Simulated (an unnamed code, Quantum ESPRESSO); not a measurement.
# HfS2 (P-3m1): Raman and infrared activity, part 2 of 3

Wanted: vibrational spectra of HfS2 (P-3m1) from linear and non-linear response.

Quantum ESPRESSO 8.0 development, patched; DFT LDA, scalar-relativistic, plane waves, PseudoDojo norm-conserving pseudopotentials.

So far. Step 2 (A first look): A gap of 1.1 eV opens on this mesh, so the crystal is taken as an insulator; the start stands at -4.5 GPa. Step 4 (Ground state): The cell stands at -0.0060 GPa, close enough for phonons. The relaxed cell has a = 3.549, c = 5.675 Å (conventional setting).

## Step 5: Zone-centre response

At q = 0 one unit cell holds all displacements; symmetry groups them into irreducible representations that are solved one by one. The response to a field gives ε∞ and the Born charges, which polar modes need. Third-order response adds the Raman tensors.

The input, ph.in:

```
phonons
&INPUTPH
  prefix = 'x'
  outdir = './tmp'
  fildyn = 'g.dyn'
  tr2_ph = 1.0d-18
  epsil  = .true.
  lraman = .true.
  elop   = .true.
/
0.000000000000 0.000000000000 0.000000000000
```

Command:

```sh
$ OMP_NUM_THREADS=1 mpirun -n 8 ph.x -nk 8 -in ph.in > ph.out
```

The log of the run:

```text
[banners, grids, parts of the stress and lines that vanish by symmetry left out]
[banner, memory and clock lines left out]
Program PHONON v.8.0dev

[...]
(   1q-points):
[...]
Exchange-correlation= PW
                           (   1   4   0   0   0   0   0)
[...]
kinetic-energy cut-off    =      58.0000  Ry
     charge density cut-off    =     232.0000  Ry
     convergence threshold     =      1.0E-18
[...]
Exchange-correlation= PW
                           (   1   4   0   0   0   0   0)
[...]
q = (   0.0000000   0.0000000   0.0000000 )
     13 Sym.Ops. (with q -> -q+G )
     G cutoff =  264.3818  (  24915 G-vectors)     FFT grid: ( 36, 36, 54)
     number of k points=    62
[...]
Mode symmetry, D_3d (-3m)  point group:
[...]
Dielectric constant
[...]
End of electric fields calculation
          Dielectric constant in cartesian axis
          (      12.758381559       0.000000000       0.000000000 )
          (       0.000000000      12.758381559      -0.000000000 )
          (       0.000000000       0.000000000       6.710548875 )
          Effective charges (d Force / dE) in cartesian axis without acoustic sum rule applied (asr)
           atom    1  Hf    Mean Z*:        5.40767
      Ex  (        7.04158        0.00000       -0.00000 )
      Ey  (        0.00000        7.04158        0.00000 )
      Ez  (        0.00000       -0.00000        2.13984 )
           atom    2  S     Mean Z*:       -2.73693
      Ex  (       -3.57016        0.00000        0.00000 )
      Ey  (       -0.00000       -3.57016        0.00000 )
      Ez  (        0.00000        0.00000       -1.07048 )
           atom    3  S     Mean Z*:       -2.73693
      Ex  (       -3.57016       -0.00000        0.00000 )
      Ey  (        0.00000       -3.57016        0.00000 )
      Ez  (        0.00000        0.00000       -1.07048 )
          Effective charges Sum: Mean:       -0.06620
[...]
Effective charges (d Force / dE) in cartesian axis with asr applied:
           atom    1  Hf    Mean Z*:        5.42973
[...]
atom    2  S     Mean Z*:       -2.71487
[...]
atom    3  S     Mean Z*:       -2.71487
[...]
Dielectric constant from finite-differences
          (      12.757264444      -0.000000000       0.000000000 )
          (      -0.000000000      12.757264444      -0.000000000 )
          (       0.000000000      -0.000000000       6.710434110 )
[...]
(      -0.000000000      -0.000000000      -0.000000000 )
          (      -0.000000000      -0.000000000      -0.000000000 )
          (       0.000000000      -0.000000000       0.000000000 )
          (      -0.000000000      -0.000000000      -0.000000000 )
          (      -0.000000000      -0.000000000      -0.000000000 )
          (       0.000000000       0.000000000       0.000000000 )
          (       0.000000000       0.000000000       0.000000000 )
          (       0.000000000       0.000000000       0.000000000 )
[...]
(       0.000000000      -0.754863197      -0.025871668 )
          (      -0.000000000      -0.025871668       0.000000000 )
          (       2.309879904       0.000000000      -0.000000000 )
          (       0.000000000       2.309879904       0.000000000 )
          (      -0.000000000       0.000000000       3.604970863 )
[...]
Representation #   1 mode #   1
[...]
End of self-consistent calculation
     Convergence has been achieved
     Representation #   2 modes #   2   3
[...]
End of self-consistent calculation
     Convergence has been achieved
     Representation #   3 mode #   4
[...]
End of self-consistent calculation
     Convergence has been achieved
     Representation #   4 mode #   5
[...]
End of self-consistent calculation
     Convergence has been achieved
     Representation #   5 modes #   6   7
[...]
End of self-consistent calculation
     Convergence has been achieved
     Representation #   6 modes #   8   9
[...]
End of self-consistent calculation
     Convergence has been achieved
[...]
Dielectric constant in cartesian axis
          (      12.758381559       0.000000000       0.000000000 )
          (       0.000000000      12.758381559      -0.000000000 )
          (       0.000000000       0.000000000       6.710548875 )
          Effective charges (d Force / dE) in cartesian axis without acoustic sum rule applied (asr)
           atom    1  Hf    Mean Z*:        5.40767
      Ex  (        7.04158        0.00000       -0.00000 )
      Ey  (        0.00000        7.04158        0.00000 )
      Ez  (        0.00000       -0.00000        2.13984 )
           atom    2  S     Mean Z*:       -2.73693
      Ex  (       -3.57016        0.00000        0.00000 )
      Ey  (       -0.00000       -3.57016        0.00000 )
      Ez  (        0.00000        0.00000       -1.07048 )
           atom    3  S     Mean Z*:       -2.73693
      Ex  (       -3.57016       -0.00000        0.00000 )
      Ey  (        0.00000       -3.57016        0.00000 )
      Ez  (        0.00000        0.00000       -1.07048 )
          Effective charges Sum: Mean:       -0.06620
[...]
Effective charges (d Force / dE) in cartesian axis with asr applied:
           atom    1  Hf    Mean Z*:        5.42973
[...]
atom    2  S     Mean Z*:       -2.71487
[...]
atom    3  S     Mean Z*:       -2.71487
[...]
q = (    0.000000000   0.000000000   0.000000000 )
[...]
freq (    1) =      -0.004456 [THz] =      -0.148626 [cm-1]
     freq (    2) =       0.009558 [THz] =       0.318817 [cm-1]
     freq (    3) =       0.009558 [THz] =       0.318817 [cm-1]
     freq (    4) =       4.638748 [THz] =     154.731992 [cm-1]
     freq (    5) =       4.638748 [THz] =     154.731992 [cm-1]
     freq (    6) =       7.944607 [THz] =     265.003581 [cm-1]
     freq (    7) =       7.944607 [THz] =     265.003581 [cm-1]
     freq (    8) =       9.254399 [THz] =     308.693521 [cm-1]
     freq (    9) =      10.036790 [THz] =     334.791267 [cm-1]
[...]
Mode symmetry, D_3d (-3m)  point group:
     freq (   1-   1) =         -0.1  [cm-1]   --> A_2u L_2'       I
     freq (   2-   3) =          0.3  [cm-1]   --> E_u  L_3'       I
     freq (   4-   5) =        154.7  [cm-1]   --> E_u  L_3'       I
     freq (   6-   7) =        265.0  [cm-1]   --> E_g  L_3        R
     freq (   8-   8) =        308.7  [cm-1]   --> A_2u L_2'       I
     freq (   9-   9) =        334.8  [cm-1]   --> A_1g L_1        R
```

This step gave:

```yaml
miss_of_the_charge_sum_rule: 0.09874 e
largest_acoustic_frequency_at_the_zone_centre_before_the_sum_rule: 0.32 cm⁻¹
highest_optical_zone_centre_mode_no_lo_to_term: 334.8 cm⁻¹
lowest_optical_zone_centre_mode: 154.7 cm⁻¹
mean_high_frequency_dielectric_constant: 10.74
largest_born_charge_in_size_third_of_the_trace: 5.408 e
```

Born charge (rows field, columns displacement), before the sum rule (e), principal values of the symmetric part by kind of site:

| atom | atoms with these values | low | middle | high | mean |
| --- | --- | --- | --- | --- | --- |
| Hf1 | 1 | 2.14 | 7.04 | 7.04 | 5.41 |
| S2 | 2 | -3.57 | -3.57 | -1.07 | -2.74 |

In full for Hf1:

```
7.04 0.00 0.00
0.00 7.04 0.00
0.00 0.00 2.14
```

High-frequency dielectric tensor:

```
12.76  0.00  0.00
 0.00 12.76  0.00
 0.00  0.00  6.71
```

The acoustic modes at Γ come out as far as 0.3 cm⁻¹ from zero, where they should vanish, a small numerical error; the Born charges miss their sum rule by 0.099 e, too much: mesh or cutoff is short for the field response.

## Step 6: Zone-centre analysis

A rigid shift of the crystal must cost nothing, but grids and finite bases break this; the acoustic sum rule is imposed before the matrix is diagonalised again. With Born charges the intensities follow, and the static dielectric tensor.

The input, dynmat.in:

```
&INPUT
  fildyn = 'g.dyn'
  asr    = 'crystal'
  fileig = 'dynmat.eig'
  lperm  = .true.
/
```

Command:

```sh
$ dynmat.x -in dynmat.in > dynmat.out
```

The log of the run:

```text
[banner, memory and clock lines left out]
Program DYNMAT v.8.0dev

     Reading Dynamical Matrix from file g.dyn
     ...Force constants read
     ...epsilon and Z* read
     ...Raman cross sections read
     Acoustic Sum Rule: || Z*(ASR) - Z*(orig)|| =    8.062628E-02
     Acoustic Sum Rule: ||dyn(ASR) - dyn(orig)||=    4.014068E-06
     A direction for q was not specified:TO-LO splitting will be absent

     Polarizability (A^3 units)
     multiply by 0.235434 for Clausius-Mossotti correction (not under assume_isolated = 'mt')
        57.932812    0.000000    0.000000
         0.000000   57.932812    0.000000
         0.000000   -0.000000   28.135518

     IR activities are in (D/A)^2/amu units
     Raman activities are in A^4/amu units
     multiply Raman by 0.003072 for Clausius-Mossotti correction (not under assume_isolated = 'mt')

# mode   [cm-1]    [THz]      IR          Raman   depol.fact
    1     -0.00   -0.0000    0.0000         0.0000    0.5113
    2      0.00    0.0000    0.0000         0.0000    0.4597
    3      0.00    0.0000    0.0000         0.0000    0.0477
    4    154.73    4.6388   24.4771         0.0000    0.7375
    5    154.73    4.6388   24.4771         0.0000    0.4578
    6    265.00    7.9446    0.0000        64.7864    0.7500
    7    265.00    7.9446    0.0000        64.7864    0.7500
    8    308.69    9.2544    2.2402         0.0000    0.0166
    9    334.79   10.0368    0.0000      1892.5674    0.0146

Electronic dielectric permittivity tensor (relative, adimensional)
        12.758382    0.000000    0.000000
         0.000000   12.758382    0.000000
         0.000000   -0.000000    6.710549

 ... with zone-center polar mode contributions
        47.975749   -0.000000   -0.000000
        -0.000000   47.975749   -0.000000
        -0.000000   -0.000000    7.520384
```

Numbers from this step:

```yaml
mean_static_dielectric_constant: 34.49
```

Unit eigenvectors of the mass-weighted matrix after the sum rule; no LO-TO term. The modes at Γ (shares of kinetic energy by element, %):

| mode | frequency (cm⁻¹) | symmetry | Hf % | S % |
| --- | --- | --- | --- | --- |
| 1 | 0.0 | acoustic | 74 | 26 |
| 2 | 0.0 | acoustic | 74 | 26 |
| 3 | 0.0 | acoustic | 74 | 26 |
| 4 | 154.7 | Eu | 26 | 74 |
| 5 | 154.7 | Eu | 26 | 74 |
| 6 | 265.0 | Eg | 0 | 100 |
| 7 | 265.0 | Eg | 0 | 100 |
| 8 | 308.7 | A2u | 26 | 74 |
| 9 | 334.8 | A1g | 0 | 100 |

Displacements in mode 5 (154.7 cm⁻¹), the largest set to 1:
```
Hf1 -0.03 -0.36  0.00
S2   0.07  1.00  0.00
S3   0.07  1.00  0.00
```

Displacements in mode 6 (265.0 cm⁻¹), the largest set to 1:
```
Hf1  0.00  0.00  0.00
S2  -0.97  1.00  0.00
S3   0.97 -1.00  0.00
```

Degenerate modes summed, no LO-TO term. Lines of the infrared spectrum (strongest = 100):

| position (cm⁻¹) | lines merged | label | IR intensity, relative |
| --- | --- | --- | --- |
| 155 | 2 | Eu | 100 |
| 265 | 2 | Eg | 0.0 |
| 309 | 1 | A2u | 4.6 |
| 335 | 1 | A1g | 0.0 |

Degenerate modes summed. Raman lines, with heights relative to the strongest:

| position (cm⁻¹) | lines merged | label | Raman activity, relative |
| --- | --- | --- | --- |
| 155 | 2 | Eu | 0.0 |
| 265 | 2 | Eg | 6.8 |
| 309 | 1 | A2u | 0.0 |
| 335 | 1 | A1g | 100 |

Static dielectric tensor (ions relaxed, fixed cell):

```
47.98  0.00  0.00
 0.00 47.98  0.00
 0.00  0.00  7.52
```

The rule moves no optical mode by more than 0.1 cm⁻¹.

## Step 7: Sum rules set otherwise: a sum rule for molecules or wires on a crystal

This rule also removes rotations, which suits molecules and not a crystal; it is tried to see the harm.

The input, dynmat.in:

```
&INPUT
  fildyn = 'g.dyn'
  asr    = 'zero-dim'
  fileig = 'dynmat.eig'
  lperm  = .true.
/
```

Command:

```sh
$ dynmat.x -in dynmat.in > dynmat.out
```

The log of the run:

```text
[banner, memory and clock lines left out]
Program DYNMAT v.8.0dev

     Reading Dynamical Matrix from file g.dyn
     ...Force constants read
     ...epsilon and Z* read
     ...Raman cross sections read
     Warning: this looks like a crystal, not a molecule in a box: use asr = 'crystal'
     Acoustic Sum Rule: || Z*(ASR) - Z*(orig)|| =    2.554598E+00
     Acoustic Sum Rule: ||dyn(ASR) - dyn(orig)||=    4.067885E-01
     Message from routine dynmat:
     WARNING: the charges keep any dipole. Ignore the strengths of the modes set to zero; with q typed a rigid rotation may get a frequency
     A direction for q was not specified:TO-LO splitting will be absent

     Polarizability (A^3 units)
     multiply by 0.235434 for Clausius-Mossotti correction (not under assume_isolated = 'mt')
        57.932812    0.000000    0.000000
         0.000000   57.932812    0.000000
         0.000000   -0.000000   28.135518

     IR activities are in (D/A)^2/amu units
     Raman activities are in A^4/amu units
     multiply Raman by 0.003072 for Clausius-Mossotti correction (not under assume_isolated = 'mt')

# mode   [cm-1]    [THz]      IR          Raman   depol.fact
    1     -0.00   -0.0000   11.3504        22.3246    0.6504
    2     -0.00   -0.0000    1.8404        29.9237    0.1175
    3      0.00    0.0000    4.4658        15.2929    0.0696
    4      0.00    0.0000    0.3943         3.8046    0.1047
    5      0.00    0.0000   11.9768         1.6512    0.5553
    6      0.00    0.0000    4.4861       427.4560    0.0521
    7    212.31    6.3649    9.6113        99.4730    0.1923
    8    288.27    8.6421    5.0189        20.3903    0.3714
    9    315.86    9.4691    0.3537      1401.8241    0.0190

Electronic dielectric permittivity tensor (relative, adimensional)
        12.758382    0.000000    0.000000
         0.000000   12.758382    0.000000
         0.000000   -0.000000    6.710549

 ... with zone-center polar mode contributions
        14.168501   -0.394462    0.565326
        -0.394462   20.096586    1.877001
         0.565326    1.877001    7.510226
```

The run ended normally, but on settings that are not sound.

The fault: a sum rule for molecules or wires on a crystal; 3 optical modes are projected out to zero frequency, as if they were rotations, and the static dielectric tensor is spoilt.

For a crystal the rule has to be 'simple' or 'crystal'.

Zone-centre frequencies as printed; negative means imaginary. Modes:

| mode | frequency (cm⁻¹) |
| --- | --- |
| 1 | 0 |
| 2 | 0 |
| 3 | 0 |
| 4 | 0 |
| 5 | 0 |
| 6 | 0 |
| 7 | 212.3 |
| 8 | 288.3 |
| 9 | 315.9 |

## Step 8: Modes along a direction of q (1 0 0)

A longitudinal polar mode sets up a macroscopic field that stiffens it; the term hangs on the direction from which q goes to zero.

The input, dynmat.in:

```
&INPUT
  fildyn = 'g.dyn'
  asr    = 'crystal'
  fileig = 'dynmat.eig'
  q(1)   = 1.0
  q(2)   = 0.0
  q(3)   = 0.0
/
```

Command:

```sh
$ dynmat.x -in dynmat.in > dynmat.out
```

The log of the run:

```text
[banner, memory and clock lines left out]
Program DYNMAT v.8.0dev

     Reading Dynamical Matrix from file g.dyn
     ...Force constants read
     ...epsilon and Z* read
     ...Raman cross sections read
     Acoustic Sum Rule: || Z*(ASR) - Z*(orig)|| =    8.062628E-02
     Acoustic Sum Rule: ||dyn(ASR) - dyn(orig)||=    4.014068E-06

     Polarizability (A^3 units)
     multiply by 0.235434 for Clausius-Mossotti correction (not under assume_isolated = 'mt')
        57.932812    0.000000    0.000000
         0.000000   57.932812    0.000000
         0.000000   -0.000000   28.135518

     IR activities are in (D/A)^2/amu units
     Raman activities are in A^4/amu units
     multiply Raman by 0.003072 for Clausius-Mossotti correction (not under assume_isolated = 'mt')

# mode   [cm-1]    [THz]      IR          Raman   depol.fact
    1     -0.00   -0.0000    0.0000         0.0000    0.0059
    2     -0.00   -0.0000    0.0000         0.0000    0.6434
    3      0.00    0.0000    0.0000         0.0000    0.0174
    4    154.73    4.6388   24.4771         0.0000    0.4494
    5    265.00    7.9446    0.0000        64.7864    0.7500
    6    265.00    7.9446    0.0000        64.7864    0.7500
    7    300.05    8.9954   24.4771         0.0000    0.6871
    8    308.69    9.2544    2.2402         0.0000    0.1380
    9    334.79   10.0368    0.0000      1892.5674    0.0146

[end of the log left out, with the tail of the file of modes that dynmat.x writes under the same name]
```

Numbers from this step:

```yaml
highest_mode_moved_by_the_lo_to_term: 300.1 cm⁻¹
```

Zone-centre frequencies as printed; negative means imaginary. Modes:

| mode | frequency (cm⁻¹) |
| --- | --- |
| 1 | 0 |
| 2 | 0 |
| 3 | 0 |
| 4 | 154.7 |
| 5 | 265 |
| 6 | 265 |
| 7 | 300.1 |
| 8 | 308.7 |
| 9 | 334.8 |

The field moves one mode, from 155 to 300 cm⁻¹; the others stay.

## Step 9: Modes along a direction of q (0 0 1)

The input, dynmat.in:

```
&INPUT
  fildyn = 'g.dyn'
  asr    = 'crystal'
  fileig = 'dynmat.eig'
  q(1)   = 0.0
  q(2)   = 0.0
  q(3)   = 1.0
/
```

Command:

```sh
$ dynmat.x -in dynmat.in > dynmat.out
```

The log of the run:

```text
[banner, memory and clock lines left out]
Program DYNMAT v.8.0dev

     Reading Dynamical Matrix from file g.dyn
     ...Force constants read
     ...epsilon and Z* read
     ...Raman cross sections read
     Acoustic Sum Rule: || Z*(ASR) - Z*(orig)|| =    8.062628E-02
     Acoustic Sum Rule: ||dyn(ASR) - dyn(orig)||=    4.014068E-06

     Polarizability (A^3 units)
     multiply by 0.235434 for Clausius-Mossotti correction (not under assume_isolated = 'mt')
        57.932812    0.000000    0.000000
         0.000000   57.932812    0.000000
         0.000000   -0.000000   28.135518

     IR activities are in (D/A)^2/amu units
     Raman activities are in A^4/amu units
     multiply Raman by 0.003072 for Clausius-Mossotti correction (not under assume_isolated = 'mt')

# mode   [cm-1]    [THz]      IR          Raman   depol.fact
    1     -0.00   -0.0000    0.0000         0.0000    0.4673
    2      0.00    0.0000    0.0000         0.0000    0.0101
    3      0.00    0.0000    0.0000         0.0000    0.7041
    4    154.73    4.6388   24.4771         0.0000    0.7499
    5    154.73    4.6388   24.4771         0.0000    0.3006
    6    265.00    7.9446    0.0000        64.7864    0.7500
    7    265.00    7.9446    0.0000        64.7864    0.7500
    8    326.79    9.7969    2.2402         0.0000    0.0155
    9    334.79   10.0368    0.0000      1892.5674    0.0146

[end of the log left out, with the tail of the file of modes that dynmat.x writes under the same name]
```

Numbers from this step:

- highest mode moved by the LO-TO term: 326.8 cm⁻¹

Zone-centre frequencies as printed; negative means imaginary. Modes:

| mode | frequency (cm⁻¹) |
| --- | --- |
| 1 | 0 |
| 2 | 0 |
| 3 | 0 |
| 4 | 154.7 |
| 5 | 154.7 |
| 6 | 265 |
| 7 | 265 |
| 8 | 326.8 |
| 9 | 334.8 |

The field moves one mode, from 309 to 327 cm⁻¹; the others stay.

## Step 10: The LO-TO splitting (1 1 1)

The input, dynmat.in:

```
&INPUT
  fildyn = 'g.dyn'
  asr    = 'crystal'
  fileig = 'dynmat.eig'
  q(1)   = 1.0
  q(2)   = 1.0
  q(3)   = 1.0
/
```

Command:

```sh
$ dynmat.x -in dynmat.in > dynmat.out
```

The log of the run:

```text
[banners, grids, parts of the stress and lines that vanish by symmetry left out]
[banner, memory and clock lines left out]
Program DYNMAT v.8.0dev

     Reading Dynamical Matrix from file g.dyn
     ...Force constants read
     ...epsilon and Z* read
     ...Raman cross sections read
     Acoustic Sum Rule: || Z*(ASR) - Z*(orig)|| =    8.062628E-02
     Acoustic Sum Rule: ||dyn(ASR) - dyn(orig)||=    4.014068E-06

     Polarizability (A^3 units)
     multiply by 0.235434 for Clausius-Mossotti correction (not under assume_isolated = 'mt')
        57.932812    0.000000    0.000000
         0.000000   57.932812    0.000000
         0.000000   -0.000000   28.135518

     IR activities are in (D/A)^2/amu units
     Raman activities are in A^4/amu units
     multiply Raman by 0.003072 for Clausius-Mossotti correction (not under assume_isolated = 'mt')

# mode   [cm-1]    [THz]      IR          Raman   depol.fact
    1     -0.00   -0.0000    0.0000         0.0000    0.0747
    2      0.00    0.0000    0.0000         0.0000    0.7351
[...]
8    320.11    9.5966    5.6730         0.0000    0.0159
    9    334.79   10.0368    0.0000      1892.5674    0.0146

[end of the log left out, with the tail of the file of modes that dynmat.x writes under the same name]
```

This step gave:

* highest mode moved by the LO-TO term: 320.1 cm⁻¹

Zone-centre frequencies as printed; negative means imaginary. Modes:

| mode | frequency (cm⁻¹) |
| --- | --- |
| 1 | 0 |
| 2 | 0 |
| 3 | 0 |
| 4 | 154.7 |
| 5 | 265 |
| 6 | 265 |
| 7 | 267.4 |
| 8 | 320.1 |
| 9 | 334.8 |

The field moves 2 modes; the highest of them now lies at 320 cm⁻¹, where the highest that moved away lay at 309.

[end of part 2 of 3]

[Host names and launcher messages were left out of these logs when they were recorded.]

[Logs are printed without paths, hosts, clocks, repeated set-up lines and the standing remarks that a program may print on its own settings, such as how far it seeks lower states.]

[Hosts, paths, dates, database ids (printed as entryN), source tags and the programs' standing remarks are cut or masked in the printed files.]
